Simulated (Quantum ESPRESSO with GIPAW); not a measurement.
**17O and 51V NMR of Ba3V2O8 (Gurimite), calculated**

Wanted: NMR shieldings for each site of Ba3V2O8 (Gurimite).

Program: Quantum ESPRESSO with GIPAW 8.0dev (patched build). Level of theory: DFT, PBEsol, plane-wave PAW (pslibrary 1.0.0 recipes), scalar-relativistic, GIPAW; a patched development version of the program. Results are calculated unless marked as measured.

## (1) Set-up

It takes space group R-3m (No. 166, trigonal). The conventional cell has a = 5.762 Å, b = 5.762 Å, c = 21.287 Å, α = 90.00°, β = 90.00°, γ = 120.00°. Nearest to Ba lie 10 O at 2.60 to 2.94 Å. Nearest to Ba lie 12 O at 2.75 to 3.33 Å. Nearest to V lie 4 O at 1.70 to 1.72 Å. O has 1 V at 1.72 Å and 4 Ba at 2.75 to 2.94 Å nearest. Nearest to O lie 1 V at 1.70 Å and 4 Ba at 2.60 to 3.33 Å. Farther neighbours and most contacts between anions are not listed.

The cell is an entry of the Crystallography Open Database.

This structure had its atoms relaxed beforehand (DFT, PBEsol, plane-wave PAW (pslibrary 1.0.0 recipes), Quantum ESPRESSO with GIPAW), starting from the database entry, since shieldings follow bond lengths closely.

## (2) The SCF step

GIPAW is a response on top of the ground state, so the wavefunctions come first. Their errors pass straight into the induced current, hence the tight threshold. No empty states are asked for: the response is solved without them. The mesh has a spacing of 0.33 Å⁻¹ at most. The PAW files were made with ld1.x from the pslibrary 1.0.0 recipes, with GIPAW reconstruction switched on.

File scf.in:

```
&control
  calculation = 'scf'
  prefix = 'x'
  outdir = './tmp/'
  pseudo_dir = './'
/
&system
  ibrav = 0
  nat = 13
  ntyp = 3
  ecutwfc = 55
  ecutrho = 650
  nbnd = 52
/
&electrons
  conv_thr = 1.0d-10
  mixing_beta = 0.7
  electron_maxstep = 100
/
ATOMIC_SPECIES
  Ba 137.327 Ba.pbesol-spn-kjpaw_psl.1.0.0-gipaw.UPF
  V 50.941 V.pbesol-spnl-kjpaw_psl.1.0.0-gipaw.UPF
  O 15.999 O.pbesol-n-kjpaw_psl.1.0.0-gipaw.UPF
CELL_PARAMETERS angstrom
  2.88117644 1.66344799 7.09579679
  -2.88117644 1.66344799 7.09579679
  0.00000000 -3.32689599 7.09579679
ATOMIC_POSITIONS crystal
  Ba 0.20521552 0.20521552 0.20521552
  Ba 0.79478448 0.79478448 0.79478448
  Ba 0.00000000 -0.00000000 -0.00000000
  V 0.40739009 0.40739009 0.40739009
  V 0.59260991 0.59260991 0.59260991
  O 0.27231861 0.27231861 0.75951106
  O 0.27231861 0.75951106 0.27231861
  O 0.75951106 0.27231861 0.27231861
  O 0.72768139 0.24048894 0.72768139
  O 0.72768139 0.72768139 0.24048894
  O 0.24048894 0.72768139 0.72768139
  O 0.32730884 0.32730884 0.32730884
  O 0.67269116 0.67269116 0.67269116
K_POINTS automatic
  4 4 4 0 0 0
```

The run is started by

```sh
$ mpirun -np 4 pw.x -nk 4 -in scf.in > scf.out
```

Output:

```text
[...]
as large as its charge; the limit is 4.5
     Functions over the limit replaced by smooth ones with the moment of the charge, as mend_augmentation asks: 4
     This moves results (see INPUT_PW). Waves and levels in the save fit builds from 8.0dev_s219 on
     using ibrav=0 with symmetry is DISCOURAGED, use correct ibrav instead

     bravais-lattice index     =            0
     lattice parameter (alat)  =      14.8098  a.u.
     unit-cell volume          =    1376.9815 (a.u.)^3
     number of atoms/cell      =           13
     number of atomic types    =            3
     number of electrons       =       104.00
     number of Kohn-Sham states=           52
     kinetic-energy cutoff     =      55.0000  Ry
     charge density cutoff     =     650.0000  Ry
     scf convergence threshold =      1.0E-10
     mixing beta               =       0.7000
     number of iterations used =            8  plain     mixing
     Exchange-correlation= SLA-PW-PSX-PSC
                           (   1   4  10   8   0   0   0)
[...]
Ba               10.00   137.32700     Ba( 1.00)
     V                13.00    50.94100     V ( 1.00)
     O                 6.00    15.99900     O ( 1.00)

     12 Sym. Ops., with inversion, found
[...]
number of k points=    13
[...]
Dense  grid:   385303 G-vectors     FFT dimensions: ( 125, 125, 125)

     Smooth grid:    75843 G-vectors     FFT dimensions: (  72,  72,  72)

     Initial potential from superposition of free atoms

     starting charge     103.9513, renormalised to     104.0000
     Starting wfcs are   67 randomized atomic wfcs

     Self-consistent Calculation

     iteration #  1     ecut=    55.00 Ry     beta= 0.70
     Davidson diagonalization with overlap
     ethr =  1.00E-02,  avg # of iterations =  1.0

     negative rho (up, down):  1.336E-05 0.000E+00

     total energy              =   -2039.58649094 Ry
     estimated scf accuracy    <       6.42881481 Ry

     iteration #  2     ecut=    55.00 Ry     beta= 0.70
     Davidson diagonalization with overlap
     ethr =  6.18E-03,  avg # of iterations = 12.6

     total energy              =   -2034.35369031 Ry
     estimated scf accuracy    <      83.74746000 Ry

     iteration #  3     ecut=    55.00 Ry     beta= 0.70
     Davidson diagonalization with overlap
     ethr =  6.18E-03,  avg # of iterations = 13.2

     total energy              =   -2043.50480252 Ry
     estimated scf accuracy    <       2.51084995 Ry

[...]
negative rho (up, down):  3.781E-05 0.000E+00

[...]
negative rho (up, down):  3.378E-05 0.000E+00

[...]
total energy              =   -2044.09661979 Ry
[...]
iteration # 39     ecut=    55.00 Ry     beta= 0.70
     Davidson diagonalization with overlap
     ethr =  2.36E-13,  avg # of iterations =  2.0

     negative rho (up, down):  4.035E-05 0.000E+00

     total energy              =   -2044.09661979 Ry
     estimated scf accuracy    <          1.5E-10 Ry

     iteration # 40     ecut=    55.00 Ry     beta= 0.70
     Davidson diagonalization with overlap
     ethr =  1.47E-13,  avg # of iterations =  5.3

     negative rho (up, down):  4.035E-05 0.000E+00

     End of self-consistent calculation
     [one-electron energies left out]

!    total energy              =   -2044.09661979 Ry
     total all-electron energy =    -53789.701581 Ry
     estimated scf accuracy    <          3.3E-11 Ry

     The total energy is the sum of the following terms:
     one-electron contribution =    -299.23043128 Ry
     hartree contribution      =     207.81412869 Ry
     xc contribution           =    -159.68639604 Ry
     ewald contribution        =    -477.71967475 Ry
     one-center paw contrib.   =   -1315.27424642 Ry

     convergence has been achieved in  40 iterations
[...]
JOB DONE.
```

The job ended after 8.9 min (4 MPI ranks of Arm Neoverse V1, shared host; peak memory 2.5 GiB).

It converged in 40 cycles to an estimated accuracy of 3e-11 Ry, on 13 irreducible k-points.

## (3) Magnetic response

The job finds the current that a weak uniform field induces (applied as a long wave, q_gipaw) and the field that this current makes at each nucleus. On atoms with p or d valence electrons much of the paramagnetic part arises close to the nucleus, where the PAW partial waves rebuild the true states. pawproj makes the reconstruction use the PAW data sets' own projectors.

File nmr.in:

```
&inputgipaw
  job = 'nmr'
  prefix = 'x'
  tmp_dir = './tmp/'
  restart_mode = 'from_scratch'
  verbosity = 'low'
  q_gipaw = 0.01
  spline_ps = .true.
  conv_threshold = 1.0d-11
  use_nmr_macroscopic_shape = .false.
  pawproj(1) = .true.
  pawproj(2) = .true.
  pawproj(3) = .true.
/
```

The run is started by

```sh
$ mpirun -np 4 gipaw.x -in nmr.in > nmr.out
```

Output:

```text
[banner, memory and clock lines left out]
[a note of our patched build left out]

     Parallelizing q-star over 1 images

     IMPORTANT: XC functional enforced from input :
     Exchange-correlation= PBESOL
                           (   1   4  10   8   0   0   0)
     Any further DFT definition will be discarded
     Please, verify this is what you really want

     In Ba.pbesol-spn-kjpaw_psl.1.0.0-gipaw.UPF the largest augmentation function (projectors 4 and 5, L = 2) is 20.3 times
     as large as its charge; the limit is 4.5
     Functions over the limit replaced by smooth ones with the moment of the charge, as in the saved run: 4

     negative rho (up, down):  4.035E-05 0.000E+00
[...]
projs nearly linearly dependent: l=0  n1,n2= 1, 2  s=  0.99040722
[...]
WARNING: some symmetry operations do not permute x, y and z, so the susceptibility and the shape term are
     wrong: all shieldings move alike (in wurtzite BN nosym gave 13 and 6 ppm more at 3 and 6 points an axis).
     Run pw.x with nosym, and raise the mesh until the susceptibility stays

     alpha_pv=    125.8702 eV

     spline_ps is .false., expect some extrapolation errors

     q-space interpolation up to    66.00 Rydberg

     GIPAW job: nmr
     NMR macroscopic correction: no
[...]
Computing the magnetic susceptibility     isolve=0    ethr=  0.1000E-10
     Starting from scratch
     k-point #    1 of    13      pool #  1    cpu time:       3.8
[...]
End of magnetic susceptibility calculation

     f-sum rule (1st term):
          -107.5508          0.0000          0.0000
             0.0000       -107.5508         -0.0000
             0.0000         -0.0000       -107.4976

     f-sum rule (2nd term):
            -1.5518         -0.0000          0.0000
            -0.0000         -1.5518         -0.0000
            -0.0000         -0.0000         -1.6016

     f-sum rule (should be  -109.0959):
          -109.1026          0.0000          0.0000
             0.0000       -109.1026         -0.0000
             0.0000         -0.0000       -109.0992

[... susceptibilities left out ...]
     Contributions to the NMR chemical shifts: -------------------------------

     Macroscopic shape contribution in ppm:                    0.00
             0.0000          0.0000          0.0000
             0.0000          0.0000          0.0000
             0.0000          0.0000          0.0000

     Core contribution in ppm:

     Atom  1  Ba  pos: ( -0.000000 -0.000000  0.557420)  core sigma:        6128.20
     Atom  2  Ba  pos: (  0.000000 -0.000000  2.158847)  core sigma:        6128.20
     Atom  3  Ba  pos: (  0.000000  0.000000  0.000000)  core sigma:        6128.20
     Atom  4  V   pos: ( -0.000000 -0.000000  1.106581)  core sigma:        1480.74
     Atom  5  V   pos: ( -0.000000 -0.000000  1.609687)  core sigma:        1480.74
     Atom  6  O   pos: (  0.000000 -0.206819  1.180805)  core sigma:         270.50
     Atom  7  O   pos: ( -0.179110  0.103409  1.180805)  core sigma:         270.50
     Atom  8  O   pos: (  0.179110  0.103409  1.180805)  core sigma:         270.50
     Atom  9  O   pos: (  0.179110 -0.103409  1.535462)  core sigma:         270.50
     Atom 10  O   pos: ( -0.000000  0.206819  1.535462)  core sigma:         270.50
     Atom 11  O   pos: ( -0.179110 -0.103409  1.535462)  core sigma:         270.50
     Atom 12  O   pos: (  0.000000 -0.000000  0.889058)  core sigma:         270.50
     Atom 13  O   pos: ( -0.000000 -0.000000  1.827209)  core sigma:         270.50

     Bare contribution in ppm:

     Atom  1  Ba  pos: ( -0.000000 -0.000000  0.557420)  bare sigma:         105.45
[...]
Atom  2  Ba  pos: (  0.000000 -0.000000  2.158847)  bare sigma:         105.45
[...]
Atom  3  Ba  pos: (  0.000000  0.000000  0.000000)  bare sigma:         110.26
[...]
Atom  4  V   pos: ( -0.000000 -0.000000  1.106581)  bare sigma:        -356.85
[...]
Atom  5  V   pos: ( -0.000000 -0.000000  1.609687)  bare sigma:        -356.85
[...]
Atom  6  O   pos: (  0.000000 -0.206819  1.180805)  bare sigma:        -111.62
[...]
Atom  7  O   pos: ( -0.179110  0.103409  1.180805)  bare sigma:        -111.62
[...]
Atom  8  O   pos: (  0.179110  0.103409  1.180805)  bare sigma:        -111.62
[...]
Atom  9  O   pos: (  0.179110 -0.103409  1.535462)  bare sigma:        -111.62
[...]
Atom 10  O   pos: ( -0.000000  0.206819  1.535462)  bare sigma:        -111.62
[...]
Atom 11  O   pos: ( -0.179110 -0.103409  1.535462)  bare sigma:        -111.62
[...]
Atom 12  O   pos: (  0.000000 -0.000000  0.889058)  bare sigma:        -124.28
[...]
Atom 13  O   pos: ( -0.000000 -0.000000  1.827209)  bare sigma:        -124.28
[...]
Diamagnetic contribution in ppm:

     Atom  1  Ba  pos: ( -0.000000 -0.000000  0.557420)  dia sigma:         -38.36
[...]
Atom  2  Ba  pos: (  0.000000 -0.000000  2.158847)  dia sigma:         -38.36
[...]
Atom  7  O   pos: ( -0.179110  0.103409  1.180805)  para sigma:        -271.27
[...]
Atom  8  O   pos: (  0.179110  0.103409  1.180805)  para sigma:        -271.27
[...]
Atom  9  O   pos: (  0.179110 -0.103409  1.535462)  para sigma:        -271.27
[...]
Atom 10  O   pos: ( -0.000000  0.206819  1.535462)  para sigma:        -271.27
[...]
Atom 11  O   pos: ( -0.179110 -0.103409  1.535462)  para sigma:        -271.27
[...]
Atom 12  O   pos: (  0.000000 -0.000000  0.889058)  para sigma:        -294.06
[...]
Atom 13  O   pos: ( -0.000000 -0.000000  1.827209)  para sigma:        -294.06
[...]
Paramagnetic US occ-occ contribution in ppm:

     Atom  1  Ba  pos: ( -0.000000 -0.000000  0.557420)  para_oo sigma:          -9.16
[...]
Atom  2  Ba  pos: (  0.000000 -0.000000  2.158847)  para_oo sigma:          -9.16
[...]
Atom  3  Ba  pos: (  0.000000  0.000000  0.000000)  para_oo sigma:          -9.49
[...]
Atom  4  V   pos: ( -0.000000 -0.000000  1.106581)  para_oo sigma:         -13.07
[...]
Atom  5  V   pos: ( -0.000000 -0.000000  1.609687)  para_oo sigma:         -13.07
[...]
Atom  6  O   pos: (  0.000000 -0.206819  1.180805)  para_oo sigma:           4.36
[...]
Atom  7  O   pos: ( -0.179110  0.103409  1.180805)  para_oo sigma:           4.36
[...]
Atom  8  O   pos: (  0.179110  0.103409  1.180805)  para_oo sigma:           4.36
[...]
Atom  9  O   pos: (  0.179110 -0.103409  1.535462)  para_oo sigma:           4.36
[...]
Atom 10  O   pos: ( -0.000000  0.206819  1.535462)  para_oo sigma:           4.36
[...]
Atom 11  O   pos: ( -0.179110 -0.103409  1.535462)  para_oo sigma:           4.36
[...]
Atom 12  O   pos: (  0.000000 -0.000000  0.889058)  para_oo sigma:           4.48
[...]
Atom 13  O   pos: ( -0.000000 -0.000000  1.827209)  para_oo sigma:           4.48
[...]
Paramagnetic US L_R Q_R contribution in ppm:

     Atom  1  Ba  pos: ( -0.000000 -0.000000  0.557420)  para_lq sigma:        2453.32
[...]
Atom  2  Ba  pos: (  0.000000 -0.000000  2.158847)  para_lq sigma:        2453.32
[...]
Atom  3  Ba  pos: (  0.000000  0.000000  0.000000)  para_lq sigma:        2441.13
[...]
Atom  4  V   pos: ( -0.000000 -0.000000  1.106581)  para_lq sigma:       -1143.47
[...]
Atom  5  V   pos: ( -0.000000 -0.000000  1.609687)  para_lq sigma:       -1143.47
[...]
Atom  6  O   pos: (  0.000000 -0.206819  1.180805)  para_lq sigma:        -270.08
[...]
Atom  7  O   pos: ( -0.179110  0.103409  1.180805)  para_lq sigma:        -270.08
[...]
Atom  8  O   pos: (  0.179110  0.103409  1.180805)  para_lq sigma:        -270.08
[...]
Atom  9  O   pos: (  0.179110 -0.103409  1.535462)  para_lq sigma:        -270.08
[...]
Atom 10  O   pos: ( -0.000000  0.206819  1.535462)  para_lq sigma:        -270.08
[...]
Atom 11  O   pos: ( -0.179110 -0.103409  1.535462)  para_lq sigma:        -270.08
[...]
Atom 12  O   pos: (  0.000000 -0.000000  0.889058)  para_lq sigma:        -278.39
[...]
Atom 13  O   pos: ( -0.000000 -0.000000  1.827209)  para_lq sigma:        -278.39
[...]
Total NMR chemical shifts in ppm: ---------------------------------------
     (adopting the Simpson convention for anisotropy and asymmetry)-----------

     Atom  1  Ba  pos: ( -0.000000 -0.000000  0.557420)  Total sigma:        5207.16
          5040.3988         -0.0000         -0.0000
             0.0000       5040.3988         -0.0000
             0.0000         -0.0000       5540.6690

     Ba      1    anisotropy:    500.27    eta:    0.0000
[...]
Atom  2  Ba  pos: (  0.000000 -0.000000  2.158847)  Total sigma:        5207.16
[... its tensor is left out ...]
     Atom  3  Ba  pos: (  0.000000  0.000000  0.000000)  Total sigma:        5433.86
          5499.5004         -0.0000         -0.0000
            -0.0000       5499.5004         -0.0000
             0.0000         -0.0000       5302.5828

     Ba      3    anisotropy:   -196.92    eta:    0.0000
[...]
Atom  4  V   pos: ( -0.000000 -0.000000  1.106581)  Total sigma:       -1394.38
         -1387.1933          0.0000         -0.0000
             0.0000      -1387.1933         -0.0000
             0.0000         -0.0000      -1408.7445

     V       4    anisotropy:    -21.55    eta:    0.0000
[...]
Atom  5  V   pos: ( -0.000000 -0.000000  1.609687)  Total sigma:       -1394.38
[... its tensor is left out ...]
     Atom  6  O   pos: (  0.000000 -0.206819  1.180805)  Total sigma:        -360.97
          -483.3692         -0.0000         -0.0000
             0.0000       -106.6868       -166.4604
             0.0000       -175.3184       -492.8446

     O       6    anisotropy:    478.57    eta:    0.2327
[...]
Atom  7  O   pos: ( -0.179110  0.103409  1.180805)  Total sigma:        -360.97
[... its tensor is left out ...]
     Atom  8  O   pos: (  0.179110  0.103409  1.180805)  Total sigma:        -360.97
[... its tensor is left out ...]
     Atom  9  O   pos: (  0.179110 -0.103409  1.535462)  Total sigma:        -360.97
[... its tensor is left out ...]
     Atom 10  O   pos: ( -0.000000  0.206819  1.535462)  Total sigma:        -360.97
[... its tensor is left out ...]
     Atom 11  O   pos: ( -0.179110 -0.103409  1.535462)  Total sigma:        -360.97
[... its tensor is left out ...]
     Atom 12  O   pos: (  0.000000 -0.000000  0.889058)  Total sigma:        -404.69
          -606.0617          0.0000          0.0000
            -0.0000       -606.0617         -0.0000
            -0.0000         -0.0000         -1.9564

     O      12    anisotropy:    604.11    eta:    0.0000
[...]
Atom 13  O   pos: ( -0.000000 -0.000000  1.827209)  Total sigma:        -404.69
[... its tensor is left out ...]
```

It took 58 min on 4 MPI ranks; peak memory 1.7 GiB.

[end of part 1 of 2]

[Banner, clock, file and message-heading lines were taken out of the pw.x and gipaw.x logs.]

[Logs are printed without paths, hosts, clocks, repeated set-up lines and the standing remarks that a program may print on its own settings, such as how far it seeks lower states.]

[Hosts, paths, dates, database ids (printed as entryN), source tags and the programs' standing remarks are cut or masked in the printed files.]

[Where no reference line passes its bar on scatter, no shift is given, so a measured shift of this compound may stand uncompared.]
